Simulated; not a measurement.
## CaO (Lime, Fm-3m): pressure against volume, fitted and tested on a withheld row

System: CaO (Lime, Fm-3m), 1 O and 1 Ca in the cell. From the study “Phonons of CaO (Lime, Fm-3m) against volume”.

Method: DFT LDA, scalar-relativistic, plane waves, PAW; PAW set soft_1. Settings shared by all rows: cutoff 420 eV, 8×8×8 k-mesh. The PAW files were made for PBE; the program adapts parts of them to the functional of the run, but their partial waves stay those of PBE, an approximation that was not tested in this session. Only the zone centre was solved, so an instability at another wavevector cannot show here.

Each row is one cell with its response, relaxed at fixed volume as far as symmetry leaves anything free; energies are extrapolated to zero smearing, and E0 is that at rest; shape and atoms are relaxed in each cell where symmetry leaves them free.

Results; the value marked ? is withheld:

| volume (Å³/atom) | pressure (GPa) |
| --- | --- |
| 11.735 | 17.13 |
| 11.996 | 12.91 |
| 12.257 | 9.14 |
| 12.517 | 5.76 |
| 12.778 | 2.72 |
| 12.909 | 1.32 |
| 13.039 | 0.00 |
| 13.3 | -2.45 |
| 13.561 | ? |
| 13.821 | -6.61 |

Q: What pressure should the row at volume = 13.561 Å³/atom hold? Fit a suitable law to the other rows.

**Law.** The bulk modulus is B = −dP/d ln V, and it changes with volume, so the pressure is fitted as a parabola in u = ln(V/12.909). In symbols, P = c0 + c1 u + c2 u², with pressure in GPa.

**Fit.** Least squares on 9 rows gives c0 = 1.2995, c1 = -136.25 and c2 = 306.663.

| volume (Å³/atom) | u | computed | fit | computed − fit |
| --- | --- | --- | --- | --- |
| 11.735 | -0.095349 | 17.13 | 17.079 | 0.051 |
| 11.996 | -0.073351 | 12.91 | 12.944 | -0.034 |
| 12.257 | -0.051828 | 9.14 | 9.185 | -0.045 |
| 12.517 | -0.030837 | 5.76 | 5.793 | -0.033 |
| 12.778 | -0.0102 | 2.72 | 2.721 | -0.001 |
| 12.909 | 0 | 1.32 | 1.300 | 0.020 |
| 13.039 | 0.01002 | 0.00 | -0.035 | 0.035 |
| 13.3 | 0.029839 | -2.45 | -2.493 | 0.043 |
| 13.821 | 0.068264 | -6.61 | -6.572 | -0.038 |

At V = 12.909, where u = 0, the slope gives B = −dP/d ln V = 136 GPa. The fit crosses zero pressure at u = 0.00975, V = 13.04 Å³/atom.

**Prediction.** At volume = 13.561 Å³/atom, u = 0.049273, so the law predicts -4.669 GPa. The computed value is -4.64 GPa, 0.029 above the prediction (0.6 % of it). The row lies between fitted rows, so this is an interpolation. The miss is about equal to the rms residual of the fit, 0.036.

Wall times in the study that this comes from, which may hold more runs than are used here (LDA, CaO, 2 atoms, k-mesh 8×8×8, cutoff 420 eV), all on 4 threads of AMD EPYC 9B45 (Zen 5), shared host:

| run | runs | wall time |
| --- | --- | --- |
| cell relaxation | 2 | 0.27 to 0.8 s each |
| DFPT phonons and Raman tensors | 1 | 7.3 s |
| SCF | 9 | 0.17 to 0.19 s each |
| DFPT phonons | 9 | 1 to 2.6 s each |

[Hosts, paths, dates, database ids (printed as entryN), source tags and the programs' standing remarks are cut or masked in the printed files.]
